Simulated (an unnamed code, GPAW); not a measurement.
## KS3Br (model structure): optical spectrum from first principles

Wanted: where KS3Br (model structure) starts to absorb, how strongly, and its refractive index. The cell was made here by substitution or stacking, whether or not such a phase is known. It was built so: All I replaced by Br and O replaced by S in the R3m structure of KIO3. The cell is first relaxed with the unnamed code.

Main program and level: GPAW 26.7.0; DFT, RPBE, plane-wave PAW (GPAW data sets), scalar-relativistic, RPA, optical limit.

Report form: the programs' logs are mostly left out.

## 1. The starting structure

The structure is trigonal, space group R3m (No. 160). The conventional cell has a = 7.375 Å, b = 7.375 Å, c = 9.218 Å, α = 90.00°, β = 90.00°, γ = 120.00°. Nearest to Br lie 3 S at 2.08 Å. Nearest to K lie 12 S at 3.51 to 4.04 Å. Nearest to S lie 1 Br at 2.08 Å and 4 K at 3.51 to 4.04 Å. All I replaced by Br and O replaced by S in the R3m structure of KIO3. Farther neighbours and most contacts between anions are not listed.

## 2. Relaxation

Spectra hang on bond lengths, so the cell is first brought to its minimum.

This step: DFT, RPBE, plane-wave PAW, default files, scalar-relativistic, relaxation (unnamed code).

The input, input.yaml:

```yaml
crystal:
  lattice:
    - [3.6875340021, 2.1289987488, 3.07282867]
    - [-3.6875340021, 2.1289987488, 3.07282867]
    - [0.0, -4.2579974975, 3.07282867]
  atoms:
    - { symbol: Br, position: [0.5, 0.5, 0.5] }
    - { symbol: K, position: [0.0093, 0.0093, 0.0093] }
    - { symbol: S, position: [0.1072, 0.5442, 0.5442] }
    - { symbol: S, position: [0.5442, 0.5442, 0.1072] }
    - { symbol: S, position: [0.5442, 0.1072, 0.5442] }
kpoints:
  mp_grid: { grid: [4, 4, 4] }
scf:
  occupations: { method: fermi_dirac, width: 0.05 }
hamiltonian:
  xc: rpbe
output:
  forces: true
  stress: true
relax:
  f_tol: 0.02
  max_steps: 50
  cell: {}
```

Run with:

```sh
dft run input.yaml --threads 1 --pin off --max-ram 4096MiB --backend cpu --events-out ev --progress --plain --runs-dir out
```

Run time: 2 min. Hardware: 1 thread of Arm Neoverse V1, shared host; peak memory 0.37 GiB.

The steps of the relaxation (22 of 30):

```tsv
step	energy less that of the first step (eV)	largest force component (eV/Å)	pressure (GPa)	volume (Å³)
1	0.0000	2.2282	6.74	144.74
2	-0.6826	0.3707	1.50	154.38
4	-0.8845	0.0503	0.12	164.72
5	-0.9468	0.2463	0.21	163.44
7	-1.0092	0.1139	0.38	165.49
8	-1.0130	0.0889	0.15	166.79
9	-1.0192	0.0857	-0.09	166.73
11	-1.0446	0.1869	0.30	159.70
12	-1.2652	1.4620	2.05	153.84
13	-2.3156	1.7559	2.19	156.31
15	-3.1153	0.7050	0.67	176.19
16	-3.3552	0.2603	0.56	187.73
18	-3.5919	0.2120	-0.19	191.57
19	-3.6946	0.2084	-0.09	191.78
20	-3.7908	0.1489	-0.21	190.19
22	-3.7125	1.6899	1.50	197.37
23	-3.8135	0.1034	-0.05	191.23
24	-3.8292	0.1322	0.28	193.62
26	-3.8394	0.0038	-0.01	195.79
27*	-3.8505	0.0092	0.09	195.79
29	-3.8522	0.0055	0.01	200.22
30*	-3.8523	0.0055	0.01	200.22
```

Relaxation steps marked * repeat the geometry before them on a plane-wave basis chosen anew for their cell, so energy and pressure can jump there. Other such steps can lie between the rows shown. Relaxation steps 21, 22 were tried and not accepted.

The run keeps the 6 symmetry operations that it works with, so distortions that break them were not tested.

```tsv
cell as run	before	after	change
a (Å)	5.251	5.864	+11.7 %
b (Å)	5.251	5.864	+11.7 %
c (Å)	5.251	5.864	+11.7 %
α (°)	89.22	85.95	-3.7 %
β (°)	89.22	85.95	-3.7 %
γ (°)	89.22	85.95	-3.7 %
volume (Å³/atom)	28.95	40.04	+38.3 %
```

The atoms that moved most (Å, as changes of fractional coordinates times the final cell):

```tsv
atom	dx	dy	dz	length
Br1	0.000	0.000	-1.625	1.625
S4	0.000	1.374	0.367	1.423
S3	-1.190	-0.687	0.367	1.423
S5	1.190	-0.687	0.367	1.423
K2	0.000	0.000	0.524	0.524
```

The relaxed structure:

```cif
data_structure
_symmetry_space_group_name_H-M 'P 1'
_symmetry_Int_Tables_number 1
_cell_length_a 5.8642
_cell_length_b 5.8642
_cell_length_c 5.8642
_cell_angle_alpha 85.947
_cell_angle_beta 85.947
_cell_angle_gamma 85.947
_cell_volume 200.22
loop_
_atom_site_label
_atom_site_type_symbol
_atom_site_fract_x
_atom_site_fract_y
_atom_site_fract_z
_atom_site_occupancy
Br1 Br 0.35021 0.35021 0.35021 1
K2 K 0.05755 0.05755 0.05755 1
S3 S 0.94256 0.67729 0.67729 1
S4 S 0.67729 0.67729 0.94256 1
S5 S 0.67729 0.94256 0.67729 1
```

The relaxation ends with a largest force component of 0.0055 eV/Å and a pressure of 0.01 GPa.

## 3. Ground state

First the ground state: is it a metal or has it a gap?

This step: DFT, RPBE, plane-wave PAW (GPAW data sets), scalar-relativistic, ground state (GPAW 26.7.0).

The input, gs.py:

```python
from ase import Atoms
from ase.dft.bandgap import bandgap
from gpaw import GPAW, PW, FermiDirac

atoms = Atoms(['Br', 'K', 'S', 'S', 'S'],
              cell=[[3.997409325574, 2.307905350198, 3.617125950989],
                    [-3.997409325574, 2.307905350198, 3.617125950989],
                    [0.000000000000, -4.615810700346, 3.617125951021]],
              scaled_positions=[[0.350209212500, 0.350209212500, 0.350209212500],
                                [0.057551866900, 0.057551866900, 0.057551866900],
                                [0.942558582600, 0.677290169000, 0.677290169000],
                                [0.677290169000, 0.677290169000, 0.942558582600],
                                [0.677290169000, 0.942558582600, 0.677290169000]],
              pbc=[True, True, True])
atoms.calc = GPAW(mode=PW(450), xc='RPBE', kpts={'size': (4, 4, 4), 'gamma': True},
                  occupations=FermiDirac(0.05), maxiter=150, txt='gs.txt')
print('energy (eV)', atoms.get_potential_energy())
print('Fermi level (eV)', atoms.calc.get_fermi_level())
print('valence electrons', atoms.calc.get_number_of_electrons())
print('gap (eV)', bandgap(atoms.calc, output=None)[0])
print('direct gap (eV)', bandgap(atoms.calc, direct=True, output=None)[0])
atoms.calc.write('gs.gpw')
```

Run with:

```sh
OMP_NUM_THREADS=1 python gs.py
```

Numbers from this step:

| Property | Result |
| --- | --- |
| energy | -15.57 eV |
| Fermi energy | 0.7527 eV |
| gap on the k-mesh | 1.648 eV |
| direct gap on the mesh | 1.817 eV |
| electrons | 34 |

There is a gap, 1.65 eV on this mesh (points off the mesh can give less), so no carriers' term is needed.

## 4. Bands for the response

At the fixed density, many empty bands are solved on the mesh of the response, since the spectrum sums over them.

This step: DFT, RPBE, plane-wave PAW (GPAW data sets), scalar-relativistic, bands at fixed density (GPAW 26.7.0).

The input, nscf.py:

```python
from ase.dft.bandgap import bandgap
from gpaw import GPAW, FermiDirac

calc = GPAW('gs.gpw').fixed_density(kpts={'size': (6, 6, 6), 'gamma': True}, nbands=86, convergence={'bands': 80},
                                    occupations=FermiDirac(0.001), txt='nscf.txt')
print('gap (eV)', bandgap(calc, output=None)[0])
print('direct gap (eV)', bandgap(calc, direct=True, output=None)[0])
print('top band over the Fermi level (eV)', min(calc.get_eigenvalues(kpt=k)[79] for k in range(len(calc.get_ibz_k_points()))) - calc.get_fermi_level())
calc.write('full.gpw', mode='all')
```

Run with:

```sh
OMP_NUM_THREADS=1 python nscf.py
```

## 5. Dielectric function, RPA

Transitions between filled and empty bands, summed over the zone, give the optical response, so mesh, band count and broadening shape it.

The induced potential is part of this response.

This step: DFT, RPBE, plane-wave PAW (GPAW data sets), scalar-relativistic, RPA, optical limit (GPAW 26.7.0).

The input, df.py:

```python
from gpaw.response.df import DielectricFunction

df = DielectricFunction('full.gpw', frequencies={'type': 'nonlinear', 'domega0': 0.03, 'omega2': 8},
                        ecut=50,
                        eta=0.2,
                        nbands=80,
                        txt='df.txt')
for direction in ['x', 'z']:
    df.get_dielectric_function(xc='RPA', direction=direction, filename=f'df_{direction}.csv')
```

Run with:

```sh
OMP_NUM_THREADS=1 python df.py
```

Read-outs, printed or worked out from the files:

```
electronic dielectric constant ε∞, mean over x, y and z (by symmetry where fewer were run) : 2.912
main peak of Im epsilon, first axis                                                        : 2.993 eV
```

Values under the direct gap are tails of Lorentzian lines. The Im ε by photon energy; read off at these points:

```tsv
photon energy (eV)	E ∥ x	E ∥ z
0.00	0	0
0.50	0.0361	0.00712
1.00	0.0932	0.0166
1.50	0.269	0.0357
2.00	0.897	0.0944
2.50	1.54	0.252
3.00	4.03	0.753
3.18	3.82	0.814
3.50	2.82	0.552
4.00	0.552	0.382
4.50	0.252	0.138
5.00	0.277	0.202
5.50	0.452	0.374
6.00	0.482	0.631
6.50	0.999	0.750
7.00	1.49	1.33
7.38	1.81	1.49
7.50	1.64	1.57
7.61	1.42	1.61
8.00	1.12	1.47
8.50	1.20	1.18
8.89	1.78	1.34
9.00	1.73	1.31
9.50	1.68	1.23
10.00	1.43	1.09
10.50	1.46	1.22
11.00	1.86	1.01
11.50	1.56	1.02
12.00	1.36	0.958
12.50	1.34	0.855
13.00	1.54	0.724
13.50	1.41	0.801
14.00	1.24	0.904
14.50	1.04	0.863
15.00	0.859	0.914
15.50	0.677	0.973
16.00	0.639	0.998
16.50	0.598	0.983
17.00	0.551	0.880
17.50	0.582	0.853
18.00	0.582	0.874
18.50	0.569	0.752
19.00	0.482	0.673
19.50	0.417	0.666
```

Table of Re ε by photon energy:

```tsv
photon energy (eV)	E ∥ x	E ∥ z
0	3.27	2.20
1	3.46	2.24
2	3.90	2.38
3	2.80	2.39
4	0.675	1.95
5	1.94	2.32
6	2.44	2.48
7	2.39	2.48
8	1.74	1.67
9	1.77	1.50
10	1.38	1.46
11	1.30	1.23
12	0.863	1.09
13	0.852	1.16
14	0.445	1.24
15	0.344	1.19
16	0.506	1.02
17	0.600	0.826
18	0.612	0.768
19	0.546	0.745
```

The Im ε, E ∥ x has structure finer than the step of the table below, so its rows give means over 0.5 eV, whole bins alone (the curve runs from 0 to 19.9 eV). Peaks (eV: height): without local fields 3.06: 4.70, 5.66: 6.21, 6.76: 4.69, 7.79: 5.61; with local fields 2.98: 4.03, 7.38: 1.81, 11.03: 1.86.

Values under the direct gap are tails of Lorentzian lines. Table of Im ε, E ∥ x by photon energy; means over each step:

```tsv
photon energy (eV)	without local fields	with local fields
0.5	0.0467	0.0368
1.0	0.120	0.0968
1.5	0.365	0.308
2.0	1.03	0.881
2.5	2.19	1.76
3.0	4.49	3.83
3.5	2.82	2.67
4.0	0.727	0.625
4.5	0.506	0.263
5.0	0.971	0.286
5.5	4.20	0.436
6.0	3.15	0.518
6.5	3.58	1.02
7.0	3.94	1.50
7.5	3.98	1.59
8.0	4.74	1.12
8.5	2.35	1.26
9.0	2.11	1.72
9.5	1.89	1.66
10.0	1.89	1.45
10.5	2.21	1.49
11.0	1.78	1.81
11.5	1.31	1.59
12.0	1.24	1.38
12.5	1.30	1.36
13.0	1.06	1.52
13.5	0.790	1.41
14.0	0.637	1.23
14.5	0.521	1.04
15.0	0.497	0.859
15.5	0.467	0.690
16.0	0.423	0.639
16.5	0.336	0.597
17.0	0.309	0.556
17.5	0.292	0.579
18.0	0.309	0.581
18.5	0.379	0.561
19.0	0.346	0.485
19.5	0.464	0.416
```

The refractive index n and extinction k by photon energy:

```tsv
photon energy (eV)	n, E ∥ x	k, E ∥ x	n, E ∥ z	k, E ∥ z
0	1.81	0	1.48	0
1	1.86	0.0251	1.50	0.00554
2	1.99	0.226	1.54	0.0306
3	1.96	1.03	1.57	0.240
4	0.880	0.314	1.40	0.136
5	1.40	0.0992	1.53	0.0661
6	1.57	0.154	1.59	0.199
7	1.61	0.462	1.63	0.410
8	1.38	0.405	1.40	0.527
9	1.46	0.593	1.32	0.498
10	1.30	0.550	1.28	0.425
11	1.34	0.696	1.19	0.426
12	1.11	0.610	1.13	0.424
13	1.14	0.675	1.12	0.322
14	0.938	0.660	1.18	0.384
15	0.797	0.539	1.16	0.393
16	0.812	0.393	1.10	0.451
17	0.841	0.328	1.01	0.437
18	0.854	0.341	0.983	0.445
19	0.798	0.302	0.935	0.360
```

The reflectivity at normal incidence has structure finer than the step of the table below, so its rows give means over 1 eV, whole bins alone (the curve runs from 0 to 19.9 eV). Peaks (eV: height): E ∥ x 3.5: 22.8, 7.3: 9.32, 11.2: 10.5, 13.4: 10.8; E ∥ z 2.8: 5.92, 7.6: 8.33, 8.9: 6.40, 10.4: 6.09, 16.4: 5.11, 18.2: 4.97.

Reflectivity at normal incidence against photon energy; means over each step:

```tsv
photon energy (eV)	E ∥ x (%)	E ∥ z (%)
1	9.18	3.97
2	11.9	4.66
3	19.5	5.17
4	8.07	2.98
5	2.82	4.40
6	5.50	5.88
7	8.52	7.91
8	5.90	7.12
9	8.49	5.90
10	7.34	5.37
11	9.36	4.60
12	8.10	4.19
13	9.24	2.82
14	10.5	3.46
15	9.07	3.83
16	5.48	4.66
17	3.85	4.51
18	3.76	4.61
19	3.75	3.63
```

At chosen wavelengths:

```tsv
wavelength (nm)	n x	k x	R (%) x	1/α x	n z	k z	R (%) z	1/α z
1550	1.84	0.018	8.7	6.9 µm	1.49	0.004	3.9	30 µm
1064	1.88	0.033	9.4	2.5 µm	1.50	0.007	4.0	12 µm
800	1.97	0.079	10.7	804 nm	1.52	0.013	4.2	4.9 µm
450	2.24	0.720	18.7	50 nm	1.62	0.156	5.9	230 nm
405	1.88	1.064	20.2	30 nm	1.54	0.254	5.5	127 nm
365	1.42	1.187	21.8	24 nm	1.39	0.248	3.7	117 nm
308	0.90	0.287	2.5	85 nm	1.40	0.135	3.0	182 nm
```

Below the direct gap, k and the depth come from the tails of the Lorentzian lines, not from transitions.

Rows near the edge hang on the gap, which this functional as a rule makes too small, and phonon-assisted absorption is left out.

## 6. Summary of results

* electronic dielectric constant ε∞, mean over x, y and z (by symmetry where fewer were run) (RPA): 2.91
* main peak of Im epsilon, first axis: 2.99 eV

At this level (RPBE, RPA) KS3Br has a mean ε∞ = 2.91 and n = 1.84 at 1550 nm (E ∥ x), and Im ε peaks at 3.0 eV (E ∥ x). The cell grew by 38.3 % in volume. On the mesh the gap is 1.65 eV and the least direct gap 1.82 eV, so on this mesh the band edges lie at different points. Local fields change the static value along x from 4.34 to 3.27 (-25 %). Distinct maxima of Im ε, read by a parabola through the highest points, lie at 2.99 eV (4.0), 7.37 eV (1.8), 8.88 eV (1.8) and 11.04 eV (1.9) for E ∥ x. The static values by axis are 3.27 (x), 2.20 (z). Excitons and phonon-assisted transitions are missing; RPBE gaps are as a rule too small, which pulls the onset down and ε∞ up. The sum runs over mesh points, so small or evenly spaced maxima can still be ripples of the mesh. The cell grew by 38 % in the relaxation, which can come from the guessed start or, where layers or molecules are weakly bound, from the missing dispersion term; a larger cell lowers ε. Besides steps told in other documents, this task had 1 run with a known fault of program or setting; those not told in a step above aren't shown.

[Machine, clock and banner lines and Python warnings are left out of the logs.]

[Logs are printed without paths, hosts, clocks, repeated set-up lines and the standing remarks that a program may print on its own settings, such as how far it seeks lower states.]

[Hosts, paths, dates, database ids (printed as entryN), source tags and the programs' standing remarks are cut or masked in the printed files.]
